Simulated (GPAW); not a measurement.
**Dielectric function and optical constants of Ba2HN**

Aim: the dielectric function of Ba2HN, and the optical constants that follow from it.

Calculated with GPAW 26.7.0; DFT, PBE, plane-wave PAW (GPAW data sets), scalar-relativistic, RPA, optical limit.

## 1. Set-up

The structure is trigonal, space group R-3m (No. 166). The conventional cell has a = 4.026 Å, b = 4.026 Å, c = 20.493 Å, α = 90.00°, β = 90.00°, γ = 120.00°. Nearest to Ba lie 3 N at 2.77 Å and 3 H at 3.01 Å. Nearest to N lie 6 Ba at 2.77 Å. Nearest to H lie 6 Ba at 3.01 Å. Farther neighbours and most contacts between anions are not listed.

Structure file:

```cif
data_structure
_symmetry_space_group_name_H-M 'R-3m:H'
_symmetry_Int_Tables_number 166
_cell_length_a 4.0260
_cell_length_b 4.0260
_cell_length_c 20.4930
_cell_angle_alpha 90.000
_cell_angle_beta 90.000
_cell_angle_gamma 120.000
_cell_volume 287.66
loop_
_atom_site_label
_atom_site_type_symbol
_atom_site_symmetry_multiplicity
_atom_site_Wyckoff_symbol
_atom_site_fract_x
_atom_site_fract_y
_atom_site_fract_z
_atom_site_occupancy
Ba1 Ba 6 c 0.00000 0.00000 0.75996 1
N1 N 3 b 0.66667 0.33333 0.83333 1
H1 H 3 a 0.00000 0.00000 0.00000 1
```

## 2. Ground state

First the ground state: is it a metal or has it a gap?

This step: DFT, PBE, plane-wave PAW (GPAW data sets), scalar-relativistic, ground state (GPAW 26.7.0).

The input, gs.py:

```python
from ase import Atoms
from ase.dft.bandgap import bandgap
from gpaw import GPAW, PW, FermiDirac

atoms = Atoms(['Ba', 'Ba', 'N', 'H'],
              cell=[[2.013000000018, 1.162206091889, 6.831000000000],
                    [-2.013000000018, 1.162206091889, 6.831000000000],
                    [0.000000000000, -2.324412183779, 6.831000000000]],
              scaled_positions=[[0.759960000000, 0.759960000000, 0.759960000000],
                                [0.240040000000, 0.240040000000, 0.240040000000],
                                [0.500000000000, 0.500000000000, 0.500000000000],
                                [0.000000000000, 0.000000000000, 0.000000000000]],
              pbc=[True, True, True])
atoms.calc = GPAW(mode=PW(500), xc='PBE', kpts={'size': (7, 7, 7), 'gamma': True},
                  occupations=FermiDirac(0.05), maxiter=150, txt='gs.txt')
print('energy (eV)', atoms.get_potential_energy())
print('Fermi level (eV)', atoms.calc.get_fermi_level())
print('valence electrons', atoms.calc.get_number_of_electrons())
print('gap (eV)', bandgap(atoms.calc, output=None)[0])
print('direct gap (eV)', bandgap(atoms.calc, direct=True, output=None)[0])
atoms.calc.write('gs.gpw')
```

Launch:

```bash
$ OMP_NUM_THREADS=1 python gs.py
```

Numbers of over 12 decimals in the logs are rounded to 6 here.

Output:

```text
__  _  _
 | _ |_)|_||  |
 |__||  | ||/\| - 26.7.0

Versions:
  Python: 3.12.14
  ASE:    3.29.0
  Numpy:  2.5.5
  Scipy:  1.18.1
  Libxc:  7.0.0

Input parameters:
  mode=PW(ecut=500.0),
  kpts=MonkhorstPack(size=(7, 7, 7), gamma=True),
  maxiter=150,
  occupations=Occupations(name='fermi-dirac', width=0.05, fixmagmom=False),
  xc=XC(name='PBE')

Diagonalizing LCAO Hamiltonian
Converting LCAO to pw mode

       Ba

       N

       Ba

       H

Atoms  # Å, Bohr magnetons
|   | symbol |        x |         y |         z |    initial magnetic moments |
| 0 |     Ba | 0.000000 | -0.000000 | 15.573860 | ( 0.0000,  0.0000,  0.0000) |
| 1 |     Ba | 0.000000 | -0.000000 |  4.919140 | ( 0.0000,  0.0000,  0.0000) |
| 2 |      N | 0.000000 | -0.000000 | 10.246500 | ( 0.0000,  0.0000,  0.0000) |
| 3 |      H | 0.000000 |  0.000000 |  0.000000 | ( 0.0000,  0.0000,  0.0000) |

Unit cell  # Å
| periodic |         x |         y |        z |  lengths |    angles |
|      yes |  2.013000 |  1.162206 | 6.831000 | 7.215639 | 32.398359 |
|      yes | -2.013000 |  1.162206 | 6.831000 | 7.215639 | 32.398359 |
|      yes |  0.000000 | -2.324412 | 6.831000 | 7.215639 | 32.398359 |

Number of symmetries: 12
Symmetry operations  # r_c * U_cc + t_c -> r_c
|    | kind |            matrix            |
|  0 |  E   |  1, 0, 0,  0, 1, 0,  0, 0, 1 |
|  1 |  σ   |  1, 0, 0,  0, 0, 1,  0, 1, 0 |
|  2 |  σ   |  0, 1, 0,  1, 0, 0,  0, 0, 1 |
|  3 |  C3  |  0, 1, 0,  0, 0, 1,  1, 0, 0 |
|  4 |  C3  |  0, 0, 1,  1, 0, 0,  0, 1, 0 |
|  5 |  σ   |  0, 0, 1,  0, 1, 0,  1, 0, 0 |
|  6 |  C2  |  0, 0,-1,  0,-1, 0, -1, 0, 0 |
|  7 |  S6  |  0, 0,-1, -1, 0, 0,  0,-1, 0 |
|  8 |  S6  |  0,-1, 0,  0, 0,-1, -1, 0, 0 |
|  9 |  C2  |  0,-1, 0, -1, 0, 0,  0, 0,-1 |
| 10 |  C2  | -1, 0, 0,  0, 0,-1,  0,-1, 0 |
| 11 |  i   | -1, 0, 0,  0,-1, 0,  0, 0,-1 |

BZ-sampling:
  Number of BZ points: 343
  Number of IBZ points: 44

  Monkhorst-Pack size: [7, 7, 7]
  Monkhorst-Pack shift: [0, 0, 0]

K-points  # in reciprocal-cell coordinates
|     |                                coordinates |     weight |
|   0 | (  0.00000000,   0.00000000,   0.00000000) | 0.00291545 |
|   1 | (  0.14285714,   0.00000000,  -0.14285714) | 0.01749271 |
|   2 | (  0.14285714,   0.00000000,   0.00000000) | 0.01749271 |
|   3 | (  0.14285714,   0.14285714,  -0.14285714) | 0.01749271 |
|   4 | (  0.14285714,   0.14285714,   0.00000000) | 0.01749271 |
|   5 | (  0.14285714,   0.14285714,   0.14285714) | 0.00583090 |
|   6 | (  0.28571429,  -0.14285714,  -0.14285714) | 0.01749271 |
|   7 | (  0.28571429,   0.00000000,  -0.28571429) | 0.01749271 |
|   8 | (  0.28571429,   0.00000000,  -0.14285714) | 0.03498542 |
|   9 | (  0.28571429,   0.00000000,   0.00000000) | 0.01749271 |
| ... |                                            |            |
|  43 | (  0.42857143,   0.42857143,   0.42857143) | 0.00583090 |

Plane wave coefficients: 2464
Cutoff: 500.0 eV

Spin-components: 1 (collinear spins)
Bands:           15
Projectors:      20
Spin-degeneracy: 2
Datatype:        complex128

Parallelization:
  kpt:    1
  domain: 1
  band:   1

Density:
  Valence electrons: 26.0
  Components: 1
  Grid points: [40 40 40]
  Charge: 0.0  # |e|

Potential:
  Grid points: [40 40 40]

species:
  Ba:
    name:    Barium
    id:
    Z:       56.0
    valence: 10
    core:    46
    charge:  0.0  # [|e|]
    compensation charges:
      type: gauss
      rc: 0.37  # [Å]
      lmax: 2
    cutoffs:
      filter: 2.06  # [Å]
      core: 2.33  # [Å]
    projectors
    | kind |    occ | energy [eV] | rcut [Å] |
    |   5s |  2.000 |     -33.644 |    1.164 |
    |   6s |  2.000 |      -3.229 |    1.164 |
    |   5p |  6.000 |     -18.744 |    1.164 |
    |    p |        |       0.000 |    1.164 |
    |    d |        |       0.000 |    1.164 |
    |    d |        |      27.211 |    1.164 |

    Using partial waves for Ba as LCAO basis

  N:
    name:    Nitrogen
    id:
    Z:       7.0
    valence: 5
    core:    2
    charge:  0.0  # [|e|]
    compensation charges:
      type: gauss
      rc: 0.18  # [Å]
      lmax: 2
    cutoffs:
      filter: 1.11  # [Å]
      core: 0.96  # [Å]
    projectors
    | kind |    occ | energy [eV] | rcut [Å] |
    |   2s |  2.000 |     -18.583 |    0.603 |
    |   2p |  3.000 |      -7.089 |    0.529 |
    |    s |        |       8.629 |    0.603 |
    |    p |        |      20.123 |    0.529 |
    |    d |        |       0.000 |    0.577 |

    Using partial waves for N as LCAO basis

  H:
    name:    Hydrogen
    id:
    Z:       1.0
    valence: 1
    core:    0
    charge:  0.0  # [|e|]
    compensation charges:
      type: gauss
      rc: 0.15  # [Å]
      lmax: 2
    cutoffs:
      filter: 0.85  # [Å]
      core: 0.53  # [Å]
    projectors
    | kind |    occ | energy [eV] | rcut [Å] |
    |   1s |  1.000 |      -6.494 |    0.476 |
    |    s |        |      20.717 |    0.476 |
    |    p |        |       0.000 |    0.476 |

    Using partial waves for H as LCAO basis

Reference energy: -444049.896689  # eV

eigensolver:
  PPCG
  Converge bands: occupied
  niter=2

density mixing:
  MSR1-Mixer
  Pratt-step length: 0.05
  Maximum mixing coefficient: 0.75
  Old densities: 10
  SVD Regularization: 0.005
  Good broyden scale: 1.0
  Trust region scale: 1.0
  Backstep threshold: 4.0
  History deletion threshold: 6.0
  Fourier metric: weight=20.0, sigma=0.015

occupation numbers:
  Fermi-Dirac:
    width: 0.0500  # eV

poisson solver:
  ecut: 4000.0  # eV

xc functional:
  name: PBE with 2 nearest neighbor stencil

convergence criteria:
- Maximum [total energy] change in last 3 cyles: 0.0005 eV / valence electron
- Maximum integral of absolute [dens]ity change: 0.0001 electrons / valence electron
- Maximum integral of absolute [eigenst]ate change: 4e-08 eV^2 / valence electron
maximum number of iterations: 150

SCF iterations
|iter     |      energy | eigst |  dens |
|iter:   1||  -20.504132 | -0.09 |       |
|iter:   2||  -19.261425 | -1.20 | -0.81 |
|iter:   3||  -16.980782 | -0.23 | -0.87 |
|iter:   4||  -16.879240 | -1.33 | -1.26 |
|iter:   5||  -16.861662 | -2.52 | -1.51 |
|iter:   6||  -16.867347 | -2.81 | -2.06 |
|iter:   7||  -16.866919c| -3.16 | -2.48 |
|iter:   8||  -16.866935c| -4.55 | -2.92 |
|iter:   9||  -16.866951c| -5.07 | -3.46 |
|iter:  10||  -16.866946c| -6.01 | -3.78 |
|iter:  11||  -16.866947c| -6.42 | -4.30c|
|iter:  12||  -16.866947c| -7.62c| -4.53c|

Converged in 12 steps
SCF loop duration: 95.526 s (7.961 s/step)
Energy contributions relative to reference atoms: (reference = -444049.896689)

Energy contributions:
  Kinetic:          13.763241
  Coulomb:          -8.036230
  Zero:             -0.183242
  External:          0.000000
  Xc:              -22.410715
  Entropy:          -0.000001
  Spinorbit:         0.000000
  ----------------------------
  Free energy:     -16.866947
  Extrapolated:    -16.866947

dipole moment: (0.000000, 0.000000, -10.083232)  # |e|*Ang

Fermi level: 7.231
Eigenvalues  # (at kpt = [0.000, 0.000, 0.000])
| band index |      eig [eV] | occ [0-2] |
|          0 |       -20.334 |     2.000 |
|        ... |               |           |
|          5 |        -5.072 |     2.000 |
|          6 |        -5.032 |     2.000 |
|          7 |        -5.032 |     2.000 |
|          8 |        -3.448 |     2.000 |
|          9 |         3.726 |     2.000 |
|         10 |         5.156 |     2.000 |
|         11 |         6.004 |     2.000 |
|         12 |         6.004 |     2.000 |
|         13 |         9.938 |     0.000 |
|         14 |         9.994 |     0.000 |

Gap: 1.183 eV
Transition (v -> c):
  (s=0, k=27, n=12, [0.43, 0.14, -0.29]) -> (s=0, k=40, n=13, [0.43, 0.43, 0.00])
Direct/indirect transitions are different
Direct gap: 1.340 eV
Transition at: (s=0, k=39, n=12, [0.43, 0.43, -0.14])

--- standard output ---
energy (eV) -16.866947
Fermi level (eV) 7.231275
valence electrons 26.0
gap (eV) 1.182727
direct gap (eV) 1.340321
```

Wall time 100 s (1 thread of Arm Neoverse V1, shared host); peak memory 0.26 GiB.

Read-outs, printed or worked out from the files:

* energy: -16.87 eV
* Fermi energy: 7.231 eV
* gap on the k-mesh: 1.183 eV
* direct gap on the mesh: 1.340 eV
* electrons: 26

There is a gap, 1.18 eV on this mesh (points off the mesh can give less), so no carriers' term is needed.

## 3. Bands for the response

The response needs many more empty bands than the density does.

This step: DFT, PBE, plane-wave PAW (GPAW data sets), scalar-relativistic, bands at fixed density (GPAW 26.7.0).

The input, nscf.py:

```python
from ase.dft.bandgap import bandgap
from gpaw import GPAW, FermiDirac

calc = GPAW('gs.gpw').fixed_density(kpts={'size': (9, 9, 9), 'gamma': True}, nbands=65, convergence={'bands': 59},
                                    occupations=FermiDirac(0.001), txt='nscf.txt')
print('gap (eV)', bandgap(calc, output=None)[0])
print('direct gap (eV)', bandgap(calc, direct=True, output=None)[0])
print('top band over the Fermi level (eV)', min(calc.get_eigenvalues(kpt=k)[58] for k in range(len(calc.get_ibz_k_points()))) - calc.get_fermi_level())
calc.write('full.gpw', mode='all')
```

Launch:

```bash
$ OMP_NUM_THREADS=1 python nscf.py
```

Output:

```text
Diagonalizing LCAO Hamiltonian
Converting LCAO to pw mode
convergence criteria:
- Maximum integral of absolute [eigenst]ate change: 4e-08 eV^2 / valence electron
maximum number of iterations: 150

SCF iterations
|iter     |      energy | eigst |  dens |
|iter:   1||             | +3.76 |       |
|iter:   2||             | +2.51 |       |
|iter:   3||             | +1.41 |       |
|iter:   4||             | +0.06 |       |
|iter:   5||             | -0.94 |       |
|iter:   6||             | -1.90 |       |
|iter:   7||             | -2.57 |       |
|iter:   8||             | -3.42 |       |
|iter:   9||             | -4.09 |       |
|iter:  10||             | -4.95 |       |
|iter:  11||             | -5.61 |       |
|iter:  12||             | -6.38 |       |
|iter:  13||             | -6.78 |       |
|iter:  14||             | -7.15 |       |
|iter:  15||             | -7.44c|       |
SCF steps: 15
  __  _  _
 | _ |_)|_||  |
 |__||  | ||/\| - 26.7.0

Versions:
  Python: 3.12.14
  ASE:    3.29.0
  Numpy:  2.5.5
  Scipy:  1.18.1
  Libxc:  7.0.0

Input parameters:
  mode=PW(ecut=500.0),
  convergence={'bands': 59},
  gpts=array([40, 40, 40]),
  kpts=MonkhorstPack(size=(9, 9, 9), gamma=True),
  maxiter=150,
  nbands=65,
  occupations=Occupations(name='fermi-dirac', width=0.001, fixmagmom=False),
  parallel={},
  xc=XC(name='PBE')

--- standard output ---
gap (eV) 1.125272
direct gap (eV) 1.339222
top band over the Fermi level (eV) 26.771417
```

Elapsed: 14 min, on 1 thread; peak memory 0.49 GiB.

This step gave:

* gap on the k-mesh: 1.125 eV
* direct gap on the mesh: 1.339 eV

## 4. Dielectric function, RPA

Transitions between filled and empty bands, summed over the zone, give the optical response, so mesh, band count and broadening shape it.

The induced potential is part of this response.

This step: DFT, PBE, plane-wave PAW (GPAW data sets), scalar-relativistic, RPA, optical limit (GPAW 26.7.0).

The input, df.py:

```python
from gpaw.response.df import DielectricFunction

df = DielectricFunction('full.gpw', frequencies={'type': 'nonlinear', 'domega0': 0.03, 'omega2': 8},
                        ecut=60,
                        eta=0.1,
                        nbands=59,
                        txt='df.txt')
for direction in ['x', 'z']:
    df.get_dielectric_function(xc='RPA', direction=direction, filename=f'df_{direction}.csv')
```

Launch:

```bash
$ OMP_NUM_THREADS=1 python df.py
```

Output:

```text
Using integrator: PointIntegrator
NonLinearFrequencyDescriptor(from 0.000 to 57.539 eV, 483 points)
Nonperiodic BCs:  [False False False]
Using integrator: PointIntegrator
NonLinearFrequencyDescriptor(from 0.000 to 57.539 eV, 483 points)
Nonperiodic BCs:  [False False False]

Calculating chi0 body with:
    Ground state adapter containing:
    Number of spins: 1
    Number of kpoints: 729
    Number of irreducible kpoints: 85
    Number of completely occupied states: 13
    Number of partially occupied states: 13

    Linear response parametrization:
    q_c: [0.0, 0.0, 0.0]
    Number of frequency points: 483
    Planewave cutoff: 60.0
    Number of bands: 59
    Number of planewaves: 111
    Broadening (eta): 0.1

Integrating chi0 body.

Symmetries of q_c:
    Direct symmetries (Uq -> q): 12
    Indirect symmetries (TUq -> q): 0
In total 12 allowed symmetries.

85 groups of equivalent kpoints. 88.340192% reduction.

Integral kind: spectral function

Calculating chi0 optical extensions with:
    Ground state adapter containing:
    Number of spins: 1
    Number of kpoints: 729
    Number of irreducible kpoints: 85
    Number of completely occupied states: 13
    Number of partially occupied states: 13

    Linear response parametrization:
    Number of frequency points: 483
    Planewave cutoff: 60.0
    Number of bands: 59
    Number of planewaves: 111
    Broadening (eta): 0.1
Integrating chi0 head and wings.

Symmetries of q_c:
    Direct symmetries (Uq -> q): 12
    Indirect symmetries (TUq -> q): 0
In total 12 allowed symmetries.

85 groups of equivalent kpoints. 88.340192% reduction.

Integral kind: spectral function wings
```

Elapsed: 2.6 min, on 1 thread; peak memory 0.57 GiB.

This step gave:

```
electronic dielectric constant ε∞, mean over x, y and z (by symmetry where fewer were run) : 6.382
main peak of Im epsilon, first axis                                                        : 3.092 eV
```

Some rows of df_x.csv (energy; Re and Im without local fields; Re and Im with them):

```text
0.000000, 7.395060, 0.000000, 6.631292, 0.000000
0.555532, 7.598933, 0.078957, 6.805931, 0.067443
1.143969, 8.519321, 0.302746, 7.582929, 0.250879
1.768324, 9.756278, 2.975820, 8.764924, 2.483854
2.431988, 7.712053, 6.208453, 7.403953, 5.481286
3.138794, 4.393293, 6.971016, 4.036223, 6.461272
3.893091, 3.150548, 6.155014, 2.832017, 5.639152
4.699832, 3.587150, 6.165124, 3.294633, 5.149841
5.564682, 0.957440, 4.623316, 0.996669, 4.306698
6.494155, 0.087939, 3.667489, 0.170703, 3.596427
7.495775, 0.522984, 3.143917, 0.574007, 2.994060
8.578281, -0.316910, 2.018035, -0.484269, 1.966702
9.751884, 0.501298, 0.999968, 0.216547, 0.944754
11.028587, 1.006647, 0.685951, 0.482125, 0.738630
12.422601, 1.616040, 1.158324, 1.072607, 0.756908
13.950874, 1.167213, 2.803919, 1.229878, 1.396853
15.633783, 0.743258, 2.354010, 1.052224, 1.258658
17.496047, 0.533856, 1.955539, 0.799539, 1.054951
19.567954, -0.373654, 1.918088, 0.873377, 0.934954
```

The Im ε has structure finer than the step of the table below, so its rows give means over 1 eV, whole bins alone (the curve runs from 0 to 21.9 eV). Peaks (eV: height): E ∥ x 3.1: 6.54, 4.9: 5.50; E ∥ z 2.5: 7.00, 3.3: 6.55, 6.4: 4.97.

Values under the direct gap are tails of Lorentzian lines. The Im ε by photon energy; means over each step:

```tsv
photon energy (eV)	E ∥ x	E ∥ z
1	0.282	0.231
2	3.46	2.99
3	5.82	5.62
4	4.76	2.90
5	4.99	2.64
6	4.03	3.82
7	3.00	4.09
8	2.68	3.50
9	1.58	1.49
10	1.01	0.917
11	0.815	0.569
12	0.627	0.508
13	0.720	0.649
14	1.31	1.00
15	1.15	1.23
16	1.23	0.993
17	1.15	1.04
18	1.02	1.12
19	0.943	0.890
20	0.988	1.01
21	1.13	1.33
```

Table of Re ε by photon energy:

```tsv
photon energy (eV)	E ∥ x	E ∥ z
0	6.63	5.88
1	7.30	6.42
2	8.78	8.84
3	5.25	4.64
4	2.25	1.74
5	1.83	3.27
6	0.394	2.94
7	0.484	1.14
8	-0.282	-0.535
9	-0.148	-0.636
10	0.368	0.0903
11	0.456	0.450
12	1.03	1.18
13	1.34	1.23
14	1.20	1.51
15	1.06	0.982
16	0.883	1.18
17	0.775	1.02
18	0.809	0.999
19	0.798	0.964
20	0.867	1.13
21	0.936	1.02
```

The loss function −Im 1/ε at q → 0 has structure finer than the step of the table below, so its rows give means over 1 eV, whole bins alone (the curve runs from 0 to 21.9 eV). Peaks (eV: height): E ∥ x 9.7: 1.01, 11.0: 0.981, 17.2: 0.634; E ∥ z 10.9: 1.23, 15.4: 0.555, 18.3: 0.646.

Values under the direct gap are tails of Lorentzian lines. The loss function −Im 1/ε at q → 0 by energy loss; means over each step:

```tsv
energy loss (eV)	E ∥ x	E ∥ z
1	0.00454	0.00494
2	0.0392	0.0340
3	0.102	0.123
4	0.150	0.231
5	0.169	0.160
6	0.241	0.161
7	0.325	0.226
8	0.376	0.276
9	0.637	0.634
10	0.890	1.05
11	0.852	0.990
12	0.497	0.363
13	0.319	0.335
14	0.392	0.298
15	0.476	0.489
16	0.508	0.449
17	0.586	0.486
18	0.609	0.534
19	0.603	0.532
20	0.557	0.453
21	0.543	0.481
```

The Im ε, E ∥ x has structure finer than the step of the table below, so its rows give means over 0.5 eV, whole bins alone (the curve runs from 0 to 21.9 eV). Peaks (eV: height): without local fields 3.10: 7.06, 3.85: 6.17, 4.84: 6.62, 13.77: 3.11; with local fields 3.10: 6.54, 4.93: 5.50.

Values under the direct gap are tails of Lorentzian lines. Im ε, E ∥ x against photon energy; means over each step:

```tsv
photon energy (eV)	without local fields	with local fields
0.5	0.0715	0.0611
1.0	0.229	0.191
1.5	1.46	1.18
2.0	4.08	3.36
2.5	6.37	5.66
3.0	6.65	6.15
3.5	5.60	5.13
4.0	5.37	4.87
4.5	5.27	4.47
5.0	5.97	5.26
5.5	4.75	4.41
6.0	4.44	4.14
6.5	3.53	3.38
7.0	3.17	2.96
7.5	3.18	3.08
8.0	2.59	2.58
8.5	2.19	2.13
9.0	1.58	1.54
9.5	1.21	1.18
10.0	1.05	1.01
10.5	0.993	0.977
11.0	0.758	0.809
11.5	0.747	0.647
12.0	0.906	0.585
12.5	1.05	0.702
13.0	1.06	0.661
13.5	2.41	1.05
14.0	2.75	1.36
14.5	2.14	1.27
15.0	1.99	1.08
15.5	2.38	1.24
16.0	2.06	1.21
16.5	2.04	1.21
17.0	1.88	1.17
17.5	1.91	1.05
18.0	1.92	1.00
18.5	1.95	0.991
19.0	2.04	0.937
19.5	1.95	0.943
20.0	1.59	0.992
20.5	1.17	1.03
21.0	0.934	1.14
21.5	0.724	1.25
```

Refractive index n and extinction k against photon energy:

```tsv
photon energy (eV)	n, E ∥ x	k, E ∥ x	n, E ∥ z	k, E ∥ z
0	2.58	0	2.43	0
2	3.01	0.521	2.99	0.329
4	1.95	1.25	1.56	0.833
6	1.50	1.36	1.95	0.925
8	1.05	1.18	1.30	1.49
10	0.865	0.617	0.703	0.635
12	1.05	0.267	1.10	0.202
14	1.23	0.554	1.28	0.356
16	1.08	0.540	1.16	0.409
18	1.02	0.481	1.13	0.537
20	1.05	0.479	1.15	0.435
```

Optical constants at common wavelengths, from n + ik = √ε:

```tsv
wavelength (nm)	n x	k x	R (%) x	1/α x	n z	k z	R (%) z	1/α z
800	2.96	0.220	24.7	289 nm	2.70	0.167	21.3	381 nm
633	3.00	0.496	26.1	102 nm	2.95	0.293	24.7	172 nm
532	2.94	0.919	28.1	46 nm	2.99	0.971	29.1	44 nm
450	2.68	1.125	27.7	32 nm	2.28	1.146	24.5	31 nm
365	2.24	1.100	23.4	26 nm	1.91	1.386	26.5	21 nm
248	1.94	1.390	26.6	14 nm	1.94	0.694	14.9	28 nm
193	1.44	1.281	24.2	12 nm	1.98	1.239	24.0	12 nm
```

Below the direct gap, k and the depth come from the tails of the Lorentzian lines, not from transitions.

Rows near the edge hang on the gap, which this functional as a rule makes too small, and phonon-assisted absorption is left out.

## 5. Results

| Item | Value |
| --- | --- |
| electronic dielectric constant ε∞, mean over x, y and z (by symmetry where fewer were run) (RPA) | 6.38 |
| main peak of Im epsilon, first axis | 3.09 eV |

**Reading.** At this level (PBE, RPA) Ba2HN has a mean ε∞ = 6.38 and n = 2.65 at 1550 nm (E ∥ x), and Im ε peaks at 3.1 eV (E ∥ x). On the mesh the gap is 1.13 eV and the least direct gap 1.34 eV, so on this mesh the band edges lie at different points. Local fields change the static value along x from 7.40 to 6.63 (-10 %). Distinct maxima of Im ε, read by a parabola through the highest points, lie at 3.09 eV (6.5), 3.87 eV (5.7), 4.92 eV (5.5) and 5.87 eV (4.7) for E ∥ x. The static values by axis are 6.63 (x), 5.88 (z). Excitons and phonon-assisted transitions are missing; PBE gaps are as a rule too small, which pulls the onset down and ε∞ up. Spin-orbit coupling is left out although heavy atoms are present. The sum runs over mesh points, so small or evenly spaced maxima can still be ripples of the mesh.

[Machine, clock and banner lines and Python warnings are left out of the logs.]

[Logs are printed without paths, hosts, clocks, repeated set-up lines and the standing remarks that a program may print on its own settings, such as how far it seeks lower states.]

[Hosts, paths, dates, database ids (printed as entryN), source tags and the programs' standing remarks are cut or masked in the printed files.]
